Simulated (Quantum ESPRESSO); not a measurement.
# CrPdO2: parallel and opposed starts

Aim: find out which collinear order of CrPdO2 costs least.

Calculated with Quantum ESPRESSO 7.5; PBE with U = 3.5 eV on Cr d (ortho-atomic projectors); plane waves with GBRV 1.5 PBE potentials, no spin-orbit coupling.

**What experiment says.**

For PdCrO2, delafossite (NaCl-flux-grown single crystal, zero field, 2 K), “Magnetic structure of the conductive triangular-lattice antiferromagnet PdCrO2” (2014, arxiv:1403.2804) gives, by single-crystal neutron diffraction, magnetic refinement: moment (ordered moment per Cr, 120-degree structure models (3) and (4)) 2.2 μB [model-dependent refined moment; no uncertainty given; coplanar and non-coplanar models …].

### Step 1. The structure

Symmetry: R-3m, No. 166, trigonal system. The conventional cell has a = 2.944 Å, b = 2.944 Å, c = 18.058 Å, α = 90.00°, β = 90.00°, γ = 120.00°. Nearest to Cr lie 6 O at 1.97 Å. Nearest to Pd lie 2 O at 2.01 Å. Nearest to O lie 3 Cr at 1.97 Å and 1 Pd at 2.01 Å. Farther neighbours and most contacts between anions are not listed.

The cell comes from Materials Project 2023-11-01, a database of computed structures, and need not be the stable phase.

### Step 2. Run 1 (ferro +)

The signs are those of the starting moments on the seeded atoms, the atoms that are given a moment.

The input, pw.in:

```
&CONTROL
  calculation = 'scf'
  prefix = 'pwscf'
  outdir = './tmp'
  pseudo_dir = './pseudo'
  disk_io = 'nowf'
  tprnfor = .true.
  tstress = .true.
/
&SYSTEM
  ibrav = 0
  celldm(1) = 8
  nat = 4
  ntyp = 3
  ecutwfc = 40
  ecutrho = 280
  nbnd = 31
  occupations = 'smearing'
  smearing = 'fd'
  degauss = 0.00146997
  nspin = 2
  starting_magnetization(1) = 0.2143
  starting_magnetization(2) = 0
  starting_magnetization(3) = 0
/
&ELECTRONS
  conv_thr = 8d-09
  electron_maxstep = 150
  mixing_beta = 0.3
/
ATOMIC_SPECIES
Cr     51.9961 cr_pbe_v1.5.uspp.F.UPF
Pd    106.4200 pd_pbe_v1.4.uspp.F.UPF
O      15.9990 o_pbe_v1.2.uspp.F.UPF
CELL_PARAMETERS alat
   0.3477229035402    0.2007579119502    1.4218766217815
  -0.3477229035402    0.2007579119502    1.4218766217815
   0.0000000000000   -0.4015158239240    1.4218766217815
ATOMIC_POSITIONS crystal
Cr      0.5000000000    0.5000000000    0.5000000000
Pd      0.0000000000    0.0000000000    0.0000000000
O       0.8886740900    0.8886740900    0.8886740900
O       0.1113259100    0.1113259100    0.1113259100
K_POINTS automatic
10 10 10 0 0 0
HUBBARD {ortho-atomic}
U Cr-3d 3.5000
```

Launch:

```sh
> OMP_NUM_THREADS=1 mpirun -n 4 pw.x -nk 4 -in pw.in > pw.out
```

Output:

```text
Program PWSCF v.7.5 starts

     Message from routine setup:
     using ibrav=0 with symmetry is DISCOURAGED, use correct ibrav instead

     K-points division:     npool     =       4
     Subspace diagonalization in iterative solution of the eigenvalue problem:

     G-vector sticks info
     --------------------
     sticks:   dense  smooth     PW     G-vecs:    dense   smooth      PW
     Sum        1415     817    285                24079    10449    2205

     Using Slab Decomposition

     bravais-lattice index     =            0
     lattice parameter (alat)  =       8.0000  a.u.
     unit-cell volume          =     304.9222 (a.u.)^3
     number of atoms/cell      =            4
     number of atomic types    =            3
     number of electrons       =        42.00
     number of Kohn-Sham states=           31
     kinetic-energy cutoff     =      40.0000  Ry
     charge density cutoff     =     280.0000  Ry
     scf convergence threshold =      8.0E-09
     mixing beta               =       0.3000
     number of iterations used =            8  plain     mixing
     Exchange-correlation= SLA  PW   PBE  PBE
                           (   1   4   3   4   0   0   0)
     Hubbard projectors: ortho-atomic
     Hubbard parameters of DFT+U (Dudarev formulation) in eV:
     U(Cr-3d) =  3.5000

     Internal variables: lda_plus_u =T, lda_plus_u_kind = 0

     Internal variables: orbital_resolved =F, hub_pot_fix =F, apply_U = F

     celldm(1)=   8.000000  celldm(2)=   0.000000  celldm(3)=   0.000000
     celldm(4)=   0.000000  celldm(5)=   0.000000  celldm(6)=   0.000000

     crystal axes: (cart. coord. in units of alat)
               a(1) = (   0.347723   0.200758   1.421877 )
               a(2) = (  -0.347723   0.200758   1.421877 )
               a(3) = (   0.000000  -0.401516   1.421877 )

     reciprocal axes: (cart. coord. in units 2 pi/alat)
               b(1) = (  1.437927  0.830187  0.234432 )
               b(2) = ( -1.437927  0.830187  0.234432 )
               b(3) = (  0.000000 -1.660375  0.234432 )

     PseudoPot. # 1 for Cr read from file:
     cr_pbe_v1.5.uspp.F.UPF
     Pseudo is Ultrasoft + core correction, Zval = 14.0
     Generated by new atomic code, or converted to UPF format
     Using radial grid of  857 points,  6 beta functions with:
                l(1) =   0
                l(2) =   0
                l(3) =   1
                l(4) =   1
                l(5) =   2
                l(6) =   2
     Q(r) pseudized with  8 coefficients,  rinner =    0.950   0.950   0.950
                                                       0.950   0.950

     PseudoPot. # 2 for Pd read from file:
     pd_pbe_v1.4.uspp.F.UPF
     Pseudo is Ultrasoft + core correction, Zval = 16.0
     Generated by new atomic code, or converted to UPF format
     Using radial grid of  887 points,  6 beta functions with:
                l(1) =   0
                l(2) =   0
                l(3) =   1
                l(4) =   1
                l(5) =   2
                l(6) =   2
     Q(r) pseudized with  8 coefficients,  rinner =    1.130   1.130   1.130
                                                       1.130   1.130

     PseudoPot. # 3 for O  read from file:
     o_pbe_v1.2.uspp.F.UPF
     Pseudo is Ultrasoft + core correction, Zval =  6.0
     Generated by new atomic code, or converted to UPF format
     Using radial grid of  737 points,  5 beta functions with:
                l(1) =   0
                l(2) =   0
                l(3) =   1
                l(4) =   1
                l(5) =   2
     Q(r) pseudized with  8 coefficients,  rinner =    0.900   0.900   0.900
                                                       0.900   0.900

     atomic species   valence    mass     pseudopotential
     Cr               14.00    51.99610     Cr( 1.00)
     Pd               16.00   106.42000     Pd( 1.00)
     O                 6.00    15.99900     O ( 1.00)

     Starting magnetic structure
     atomic species   magnetization
     Cr              0.214
     Pd              0.000
     O               0.000

     12 Sym. Ops., with inversion, found

   Cartesian axes

     site n.     atom                  positions (alat units)
         1        Cr     tau(   1) = (   0.0000000  -0.0000000   2.1328149  )
         2        Pd     tau(   2) = (   0.0000000   0.0000000   0.0000000  )
         3        O      tau(   3) = (  -0.0000000  -0.0000000   3.7907547  )
         4        O      tau(   4) = (  -0.0000000  -0.0000000   0.4748751  )

     number of k points=   116  Fermi-Dirac smearing, width (Ry)=  0.0015

     Number of k-points >= 100: set verbosity='high' to print them.

     Dense  grid:    24079 G-vectors     FFT dimensions: (  64,  64,  64)

     Smooth grid:    10449 G-vectors     FFT dimensions: (  48,  48,  48)

     Check: negative core charge=   -0.000005
     Generating pointlists ...
     new r_m :   0.1921 (alat units)  1.5370 (a.u.) for type    1
     new r_m :   0.1959 (alat units)  1.5671 (a.u.) for type    2
     new r_m :   0.1921 (alat units)  1.5370 (a.u.) for type    3

     Initial potential from superposition of free atoms

     starting charge      40.5000, renormalised to      42.0000

     negative rho (up, down):  4.052E-02 4.022E-02

     STARTING HUBBARD OCCUPATIONS:

     =================== HUBBARD OCCUPATIONS ===================
     ------------------------ ATOM    1 ------------------------
     Tr[ns(  1)] (up, down, total) =   3.40000  0.00000  3.40000
     Atomic magnetic moment for atom   1 =   3.40000
     [... lines left out ...]
     Number of occupied Hubbard levels =    3.4000

     Atomic wfc used for Hubbard projectors are orthogonalized

     Starting wfcs are   30 randomized atomic wfcs +    1 random wfcs

     Self-consistent Calculation

     iteration #  1     ecut=    40.00 Ry     beta= 0.30
     Davidson diagonalization with overlap
     ethr =  1.00E-02,  avg # of iterations =  5.9

     =================== HUBBARD OCCUPATIONS ===================
     ------------------------ ATOM    1 ------------------------
     Tr[ns(  1)] (up, down, total) =   4.90204  2.53461  7.43665
     Atomic magnetic moment for atom   1 =   2.36742
     [... lines left out ...]
     Number of occupied Hubbard levels =    7.4366

     negative rho (up, down):  3.835E-02 3.880E-02

     total energy              =    -425.87945949 Ry
     estimated scf accuracy    <      30.44128663 Ry

     total magnetization       =     2.60 Bohr mag/cell
     absolute magnetization    =     2.70 Bohr mag/cell

     iteration #  2     ecut=    40.00 Ry     beta= 0.30
     Davidson diagonalization with overlap
     ethr =  1.00E-02,  avg # of iterations =  3.4

     negative rho (up, down):  3.971E-02 4.039E-02

     total energy              =    -436.42205265 Ry
     estimated scf accuracy    <      59.16939420 Ry

     total magnetization       =     0.17 Bohr mag/cell
     absolute magnetization    =     0.24 Bohr mag/cell

     iteration #  3     ecut=    40.00 Ry     beta= 0.30
     Davidson diagonalization with overlap
     ethr =  1.00E-02,  avg # of iterations =  4.8

     negative rho (up, down):  3.990E-02 4.061E-02

     total energy              =    -438.98707522 Ry
     estimated scf accuracy    <      13.86071241 Ry

     total magnetization       =     0.00 Bohr mag/cell
     absolute magnetization    =     0.55 Bohr mag/cell

     [... further iterations left out ...]

     iteration # 16     ecut=    40.00 Ry     beta= 0.30
     Davidson diagonalization with overlap
     ethr =  5.41E-09,  avg # of iterations =  2.0

     negative rho (up, down):  3.966E-02 4.423E-02

     total energy              =    -438.76524139 Ry
     estimated scf accuracy    <       0.00000163 Ry

     total magnetization       =     2.84 Bohr mag/cell
     absolute magnetization    =     3.24 Bohr mag/cell

     iteration # 17     ecut=    40.00 Ry     beta= 0.30
     Davidson diagonalization with overlap
     ethr =  3.88E-09,  avg # of iterations =  1.5

     negative rho (up, down):  3.966E-02 4.423E-02

     total energy              =    -438.76524107 Ry
     estimated scf accuracy    <       0.00000261 Ry

     total magnetization       =     2.84 Bohr mag/cell
     absolute magnetization    =     3.24 Bohr mag/cell

     iteration # 18     ecut=    40.00 Ry     beta= 0.30
     Davidson diagonalization with overlap
     ethr =  3.88E-09,  avg # of iterations =  1.4

     negative rho (up, down):  3.966E-02 4.423E-02

     total energy              =    -438.76524150 Ry
     estimated scf accuracy    <       0.00000003 Ry

     total magnetization       =     2.84 Bohr mag/cell
     absolute magnetization    =     3.24 Bohr mag/cell

     iteration # 19     ecut=    40.00 Ry     beta= 0.30
     Davidson diagonalization with overlap
     ethr =  6.62E-11,  avg # of iterations =  2.0

     negative rho (up, down):  3.966E-02 4.423E-02

     Magnetic moment per site  (integrated on atomic sphere of radius R)
     atom   1 (R=0.192)  charge= 10.8856  magn=  2.4716
     atom   2 (R=0.196)  charge= 11.9989  magn= -0.0856
     atom   3 (R=0.192)  charge=  5.5018  magn= -0.0332
     atom   4 (R=0.192)  charge=  5.5018  magn= -0.0332

     End of self-consistent calculation

     =================== HUBBARD OCCUPATIONS ===================
     ------------------------ ATOM    1 ------------------------
     Tr[ns(  1)] (up, down, total) =   3.58587  0.57206  4.15793
     Atomic magnetic moment for atom   1 =   3.01381
     [... lines left out ...]
     Number of occupied Hubbard levels =    4.1579

     Number of k-points >= 100: set verbosity='high' to print the bands.

     the Fermi energy is    13.2445 ev

!    total energy              =    -438.76524156 Ry
     estimated scf accuracy    <          3.8E-09 Ry
     smearing contrib. (-TS)   =      -0.00013021 Ry
     internal energy E=F+TS    =    -438.76511135 Ry

     The total energy is F=E-TS. E is the sum of the following terms:
     one-electron contribution =    -159.56432160 Ry
     hartree contribution      =     106.07666362 Ry
     xc contribution           =     -68.58852436 Ry
     ewald contribution        =    -316.81187661 Ry
     Hubbard energy            =       0.12294760 Ry

     total magnetization       =     2.84 Bohr mag/cell
     absolute magnetization    =     3.24 Bohr mag/cell

     convergence has been achieved in  19 iterations

     negative rho (up, down):  3.966E-02 4.423E-02

     Forces acting on atoms (cartesian axes, Ry/au):

     atom    1 type  1   force =     0.00000000    0.00000000   -0.00000000
     atom    2 type  2   force =    -0.00000000   -0.00000000    0.00000000
     atom    3 type  3   force =     0.00000000   -0.00000000    0.00913865
     atom    4 type  3   force =    -0.00000000   -0.00000000   -0.00913865

     Total force =     0.012924     Total SCF correction =     0.000023

     Computing stress (Cartesian axis) and pressure

     negative rho (up, down):  3.966E-02 4.423E-02
          total   stress  (Ry/bohr**3)                   (kbar)     P=       80.57
   0.00056785  -0.00000000   0.00000000           83.53       -0.00        0.00
   0.00000000   0.00056785   0.00000000            0.00       83.53        0.00
   0.00000000   0.00000000   0.00050748            0.00        0.00       74.65

=------------------------------------------------------------------------------=
   JOB DONE.
=------------------------------------------------------------------------------=
```

Wall time 6.5 min (4 MPI ranks of Arm Neoverse N1, shared host); peak memory 0.66 GiB; 26 min of CPU time.

Spin moment in the atom's sphere by atom:

| atom | spin moment in the atom's sphere (μB) |
| --- | --- |
| Cr1 | 2.47 |
| Pd2 | -0.09 |
| O3 | -0.03 |
| O4 | -0.03 |

This step gave:

```
smearing term TS       : 0.001772 eV
pressure               : 8.057 GPa
magnetization          : 2.839 μB
absolute magnetization : 3.241 μB
final state            : ferromagnetic
```

Spin density in the ac plane of the conventional cell at fractional y = 0.000, with atoms of Cr and Pd and O within 0.2 Å of it.

Values in e/Å³, 24 rows by 14 columns, each cell a mean:
```
-0.1  0.0  0.0  0.0  0.0  0.0  0.0  0.0  0.0  0.0  0.0  0.0  0.0 -0.1
 0.0  0.0  0.0  0.0  0.0  0.0  0.0  0.0  0.0  0.0  0.0  0.0  0.0  0.0
 0.0  0.0  0.0  0.0  0.0  0.0  0.0  0.0  0.0  0.0  0.0  0.0  0.0  0.0
 0.0  0.0  0.0  0.0  0.1  0.1  0.2  0.2  0.2  0.1  0.1  0.0  0.0  0.0
 0.0  0.0  0.0  0.0  0.1  0.1  0.1  0.1  0.1  0.1  0.1  0.0  0.0  0.0
 0.0  0.0  0.0  0.0  0.0  0.0  0.0  0.0  0.0  0.0  0.0  0.0  0.0  0.0
 0.0  0.0  0.0  0.0  0.0  0.0  0.0  0.0  0.0  0.0  0.0  0.0  0.0  0.0
 0.0  0.0  0.0  0.0  0.0  0.0  0.0  0.0  0.0  0.0  0.0  0.0  0.0  0.0
 0.0  0.0  0.0  0.0  0.0  0.0  0.0  0.0  0.0  0.0  0.0  0.0  0.0  0.0
 0.0  0.0  0.0  0.0  0.0  0.0  0.0  0.0  0.0  0.0  0.0  0.0  0.0  0.0
 0.2  0.2  0.1  0.1  0.0  0.0  0.0  0.0  0.0  0.0  0.0  0.1  0.1  0.2
 2.9  2.3  1.2  0.5  0.2  0.1  0.0  0.0  0.0  0.1  0.2  0.6  1.4  2.5
 2.3  1.6  0.8  0.3  0.1  0.0  0.0  0.0  0.0  0.1  0.2  0.4  0.9  1.8
 0.1  0.1  0.1  0.0  0.0  0.0  0.0  0.0  0.0  0.0  0.0  0.0  0.1  0.1
 0.0  0.0  0.0  0.0  0.0  0.0  0.0  0.0  0.0  0.0  0.0  0.0  0.0  0.0
 0.0  0.0  0.0  0.0  0.0  0.0  0.0  0.0  0.0  0.0  0.0  0.0  0.0  0.0
 0.0  0.0  0.0  0.0  0.0  0.0  0.0  0.0  0.0  0.0  0.0  0.0  0.0  0.0
 0.0  0.0  0.0  0.0  0.0  0.0  0.0  0.0  0.0  0.0  0.0  0.0  0.0  0.0
 0.0  0.0  0.0  0.0  0.0  0.0  0.0  0.0  0.0  0.0  0.0  0.0  0.0  0.0
 0.0  0.0  0.0  0.0  0.1  0.1  0.1  0.1  0.1  0.1  0.1  0.0  0.0  0.0
 0.0  0.0  0.0  0.0  0.0  0.1  0.2  0.2  0.2  0.1  0.0  0.0  0.0  0.0
 0.0  0.0  0.0  0.0  0.0  0.0  0.0  0.0  0.0  0.0  0.0  0.0  0.0  0.0
 0.0  0.0  0.0  0.0  0.0  0.0  0.0  0.0  0.0  0.0  0.0  0.0  0.0  0.0
-0.1  0.0  0.0  0.0  0.0  0.0  0.0  0.0  0.0  0.0  0.0  0.0  0.0  0.0
```
Columns run along a (2.9 Å), rows up along c (18.1 Å), edges of the conventional cell, whose origin can differ from the input's. Atoms in or near the plane, at fractional coordinates: Cr at (0.00, 0.50), Pd at (0.00, 0.00), O at (0.00, 0.89), O at (0.00, 0.11).

Valence density in the ac plane of the conventional cell at fractional y = 0.000, with atoms of Cr and Pd and O within 0.2 Å of it. It is the smooth field of the valence electrons, not physical close to the nuclei.

Ten steps, logarithmic in the rise over the least value, from '_' (0.05 × 1e0 e/Å³) to '@' (9.90 × 1e0 e/Å³), each cell a mean:
```
%%%%%%**==::....::--++##%%%%
++++==--::..______..::--==++
@@%%##++--::......::==**##%%
**++++==--------------==++**
......::::--====----::......
______..::--------::::..____
______......::::::....______
......::--====++====--::....
......::----======--::::....
________....::::::....______
----::::::----------::::::--
@@@@%%**----::::::--==##@@@@
@@@@%%++------------==**%%@@
::::....::::------::::....::
______......::::::....______
......::--====++====--::....
......::----======--::::....
________....::::::....______
______..::----==----::..____
......::::--======--::::....
####**==--------------++**##
%%%%##++--::......::==**##%%
++++==--::..______..::--==++
**@@@@##==--::..::--++##@@%%
```
Columns run along a (2.9 Å), rows up along c (18.1 Å), edges of the conventional cell, whose origin can differ from the input's. Atoms in or near the plane, at fractional coordinates: Cr at (0.00, 0.50), Pd at (0.00, 0.00), O at (0.00, 0.89), O at (0.00, 0.11).

[end of part 1 of 3]

[Logs and program files are shortened in this print: banners, set-up blocks, solver, clock and traceback lines can be left out without a mark of their own.]

[Logs are printed without paths, hosts, clocks, repeated set-up lines and the standing remarks that a program may print on its own settings, such as how far it seeks lower states.]

[Hosts, paths, dates, database ids (printed as entryN), source tags and the programs' standing remarks are cut or masked in the printed files.]

[Where a cell is said to come from a database of computed structures, the database is the Materials Project.]
